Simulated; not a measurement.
# How many bands does the GW gap of ReS2 (layers cut from the bulk crystal) need?

How do accuracy and time trade against each other in G0W0 on ReS2 (layers cut from the bulk crystal)?

Program: an electronic-structure code. Level of theory: G0W0 on PBE, plane waves, PAW; PAW set soft_1. Results are calculated unless marked as measured.

Report form: the programs' logs are mostly left out.

### Step 1. Starting point

The cell holds 12 atoms: 8 S and 4 Re. Its edges and angles: a = 6.358 Å, b = 6.460 Å, c = 30.200 Å, α = 90.0°, β = 90.0°, γ = 61.2°. It derives from ReS2. Vacuum lies along c.

The structure was relaxed with PBE-D3(BJ). The runs that relaxed it are not among those shown. Spin-orbit coupling is left out unless a step names it. The Coulomb interaction is cut off across the vacuum.

### Step 2. 263 empty bands, screening to 22.5 eV

G0W0 replaces the xc potential by the self-energy, built once from these orbitals. Only a window of levels is corrected, while the sums run over the empty bands that the input names. This step takes PAW set soft_1 files.

The input, input.yaml:

```yaml
crystal:
  lattice:
    - [6.357665358, -0.0033767566, 0.0]
    - [3.1190911668, 5.6574047747, 0.0]
    - [0.0, 0.0, 30.2]
  atoms:
    - { symbol: S, position: [0.3582683423, 0.7692635597, 0.4419683551] }
    - { symbol: S, position: [0.8957908131, 0.7245980455, 0.4478436951] }
    - { symbol: S, position: [0.8586218764, 0.263152861, 0.4549781109] }
    - { symbol: S, position: [0.395811389, 0.2329638561, 0.4604979268] }
    - { symbol: Re, position: [0.6518401096, 0.6405335474, 0.4982297783] }
    - { symbol: Re, position: [0.2240202838, 0.6145324422, 0.4995560248] }
    - { symbol: Re, position: [0.2011098174, 0.042763961, 0.5004439227] }
    - { symbol: Re, position: [0.7732895946, 0.0167629048, 0.5017704558] }
    - { symbol: S, position: [0.0293191229, 0.4243345861, 0.5395020861] }
    - { symbol: S, position: [0.5665070909, 0.3941453228, 0.5450222655] }
    - { symbol: S, position: [0.5293389274, 0.9327025765, 0.552156292] }
    - { symbol: S, position: [0.0668624227, 0.8880363369, 0.5580316449] }
  periodic: [true, true, false]
kpoints:
  mp_grid: { grid: [3, 3, 1] }
hamiltonian:
  xc: pbe
  pseudopotentials: { kind: paw, paw: { folder: soft_1 } }
scf:
  occupations: { method: fixed }
gw:
  n_empty_bands: 263
  ecut_chi: 22.5
  qp_bands: [v4, c4]
  qp_kpoints: band_edges
  screening: { model: contour_deformation }
```

Started as:

```bash
$ dft run input.yaml --threads 3 --pin off --max-ram 92160MiB --backend cuda --events-out ev --progress --plain --runs-dir out --devices 1 --max-vram 13GiB
```

Run time: 24 s. Hardware: 1 × NVIDIA H100 80GB HBM3 (shared by 6 runs) with 3 threads of AMD EPYC 7R13 (Zen 3), shared host; peak memory 2 GiB.

Numbers from this step:

```
bands summed                                 : 317
plane waves in the screening matrix          : 285
q-points in the mesh                         : 9
G0W0 gap on the mesh                         : 2.177 eV
k of the valence top                         : 0, 0, 0
k of the conduction bottom                   : 0, 0, 0
starting gap on the mesh                     : 1.470 eV
Z at the valence top                         : 0.7464
Z at the conduction bottom                   : 0.7502
least direct G0W0 gap on the computed points : 2.177 eV
```

The gap on the mesh goes from 1.47 eV to 2.18 eV, a correction of +0.71 eV. Between the two edge states, bare exchange in place of the xc potential would open the gap by 5.06 eV, and correlation takes back 4.35 eV.

### Step 3. 744 empty bands, screening to 45 eV

Bands and screening cutoff are moved together, since each hides the error of the other.

input.yaml, as its differences from that of step 2:

```diff
@@ -27,4 +27,4 @@
 gw:
-  n_empty_bands: 263
-  ecut_chi: 22.5
+  n_empty_bands: 744
+  ecut_chi: 45.0
   qp_bands: [v4, c4]
```

The job ended after 38 s (1 × NVIDIA H100 80GB HBM3 (shared by 6 runs) with 3 threads; peak memory 3.4 GiB; 60 s of CPU time).

This step gave:

| Item | Value |
| --- | --- |
| bands summed | 798 |
| plane waves in the screening matrix | 761 |
| q-points in the mesh | 9 |
| G0W0 gap on the mesh | 2.237 eV |
| k of the valence top | 0, 0, 0 |
| k of the conduction bottom | 0, 0, 0 |
| starting gap on the mesh | 1.470 eV |
| Z at the valence top | 0.7360 |
| Z at the conduction bottom | 0.7382 |
| least direct G0W0 gap on the computed points | 2.237 eV |

Against the run with 3×3×1 mesh, 263 empty bands, screening to 22.5 eV, PAW set soft_1 files, the gap moves by +0.06 eV.

### Step 4. 1602 empty bands, screening to 75 eV

input.yaml, as its differences from that of step 3:

```diff
@@ -26,5 +26,6 @@
   occupations: { method: fixed }
+  convergence: { dr2_threshold: 1.0e-10 }
 gw:
-  n_empty_bands: 744
-  ecut_chi: 45.0
+  n_empty_bands: 1602
+  ecut_chi: 75.0
   qp_bands: [v4, c4]
```

It took 83 s on 1 × NVIDIA H100 80GB HBM3 (shared by 6 runs) with 3 threads; peak memory 6.5 GiB; 1.7 min of CPU time.

Numbers from this step:

| Property | Result |
| --- | --- |
| bands summed | 1656 |
| plane waves in the screening matrix | 1613 |
| G0W0 gap on the mesh | 2.259 eV |
| k of the valence top | 0, 0, 0 |
| k of the conduction bottom | 0, 0, 0 |
| starting gap on the mesh | 1.470 eV |
| least direct G0W0 gap on the computed points | 2.259 eV |

Against the run with 3×3×1 mesh, 744 empty bands, screening to 45 eV, PAW set soft_1 files, the gap moves by +0.02 eV.

### Step 5. Changing the k mesh: 6×6×1 mesh, 744 empty bands, screening to 45 eV, PAW set soft_1 files

Only the mesh changes. It samples the long-range screening, which converges on its own terms. Bands and cutoff differ from the step before, so it is read against an earlier run that matches them.

input.yaml, as its differences from that of step 4:

```diff
@@ -20,3 +20,3 @@
 kpoints:
-  mp_grid: { grid: [3, 3, 1] }
+  mp_grid: { grid: [6, 6, 1] }
 hamiltonian:
@@ -26,6 +26,5 @@
   occupations: { method: fixed }
-  convergence: { dr2_threshold: 1.0e-10 }
 gw:
-  n_empty_bands: 1602
-  ecut_chi: 75.0
+  n_empty_bands: 744
+  ecut_chi: 45.0
   qp_bands: [v4, c4]
```

Run time: 4.9 min. Hardware: 1 × NVIDIA H100 80GB HBM3 (shared by 6 runs) with 3 threads; peak memory 8.9 GiB.

Numbers from this step:

```
bands summed                                 : 798
plane waves in the screening matrix          : 761
G0W0 gap on the mesh                         : 2.242 eV
k of the valence top                         : 0.1667, 0.1667, 0
k of the conduction bottom                   : 0, 0, 0
starting gap on the mesh                     : 1.455 eV
least direct G0W0 gap on the computed points : 2.257 eV
```

Against the run with 3×3×1 mesh, 744 empty bands, screening to 45 eV, PAW set soft_1 files, the gap moves by +0.005 eV. A band edge is found at another k point on this mesh.

### Step 6. Side by side

Times are wall times on 1 × NVIDIA H100 80GB HBM3 (shared by 6 runs) with 3 threads of AMD EPYC 7R13 (Zen 3), shared host, good to a factor of about two.

```
 mesh           files            frequency  bands summed  cutoff (eV)  start (eV)  G0W0 (eV)     time  host memory (GiB)
3×3×1  PAW set soft_1  contour deformation           317         22.5       1.470      2.177     24 s                2.0
3×3×1  PAW set soft_1  contour deformation           798           45       1.470      2.237     38 s                3.4
3×3×1  PAW set soft_1  contour deformation          1656           75       1.470      2.259     83 s                6.5
6×6×1  PAW set soft_1  contour deformation           798           45       1.455      2.242  4.9 min                8.9
```

How the two edges are built up, in eV (the quasiparticle level is the starting level plus Σx plus Σc less Vxc):

```
       run               edge  start      Σx     Σc     Vxc     Z     QP
 317 bands        valence top  -5.80  -21.33   1.93  -19.87  0.75  -5.33
 317 bands  conduction bottom  -4.33  -15.76  -2.43  -19.36  0.75  -3.15
 798 bands        valence top  -5.80  -21.33   1.56  -19.87  0.74  -5.70
 798 bands  conduction bottom  -4.33  -15.76  -2.73  -19.36  0.74  -3.46
1656 bands        valence top  -5.80  -21.33   1.30  -19.87  0.73  -5.96
1656 bands  conduction bottom  -4.33  -15.76  -2.98  -19.36  0.73  -3.70
```

### Step 7. Summary of results

| Item | Value |
| --- | --- |
| 317 bands, 22.5 eV | 2.177 eV |
| 798 bands, 45 eV | 2.237 eV |
| 1656 bands, 75 eV | 2.259 eV |
| estimated limit in bands and cutoff | 2.28 eV |
| mesh and start | 3×3×1, PBE |

**Reading.** A line in one over the bands through the two highest rungs gives 2.28 eV, +0.02 eV from the top rung; the pair below gives 2.28 eV, in fair agreement. The rungs stand 0.10 eV (317 bands), 0.04 eV (798 bands) and 0.02 eV (1656 bands) from it. From 317 to 1656 bands the gap moves by +0.08 eV while the time grows 3.4-fold. Σc changes by −0.63 eV at the valence top and −0.55 eV at the conduction bottom, so the levels themselves move more than the gap between them. On the 6×6×1 mesh in place of 3×3×1 the gap differs by +0.01 eV, of which −0.02 eV is already in the start. The cheapest rung within 0.1 eV of this estimate is that with 798 bands (38 s). The mesh in the plane is coarse for a sheet; gap and any exciton binding can still move on denser ones. The runs have no spin polarisation. For a closed low-spin shell that is the natural state; where a d or f shell is open it is a constraint, and the gap is then not the crystal's own. With d states at the gap, one-shot GW leans hard on its start. The many-body steps are scalar-relativistic: spin-orbit coupling is not in them.

[Paths, hosts, dates, memory and timing lines, banners, echoed tables and standing remarks are left out of the program output.]

[Logs are printed without paths, hosts, clocks, repeated set-up lines and the standing remarks that a program may print on its own settings, such as how far it seeks lower states.]

[Runs of the session that timed out or met a known fault of the program may be left out.]

[Cells called generated may have been cut or substituted from an entry of the Crystallography Open Database or the Materials Project.]

[Hosts, paths, dates, database ids (printed as entryN), source tags and the programs' standing remarks are cut or masked in the printed files.]
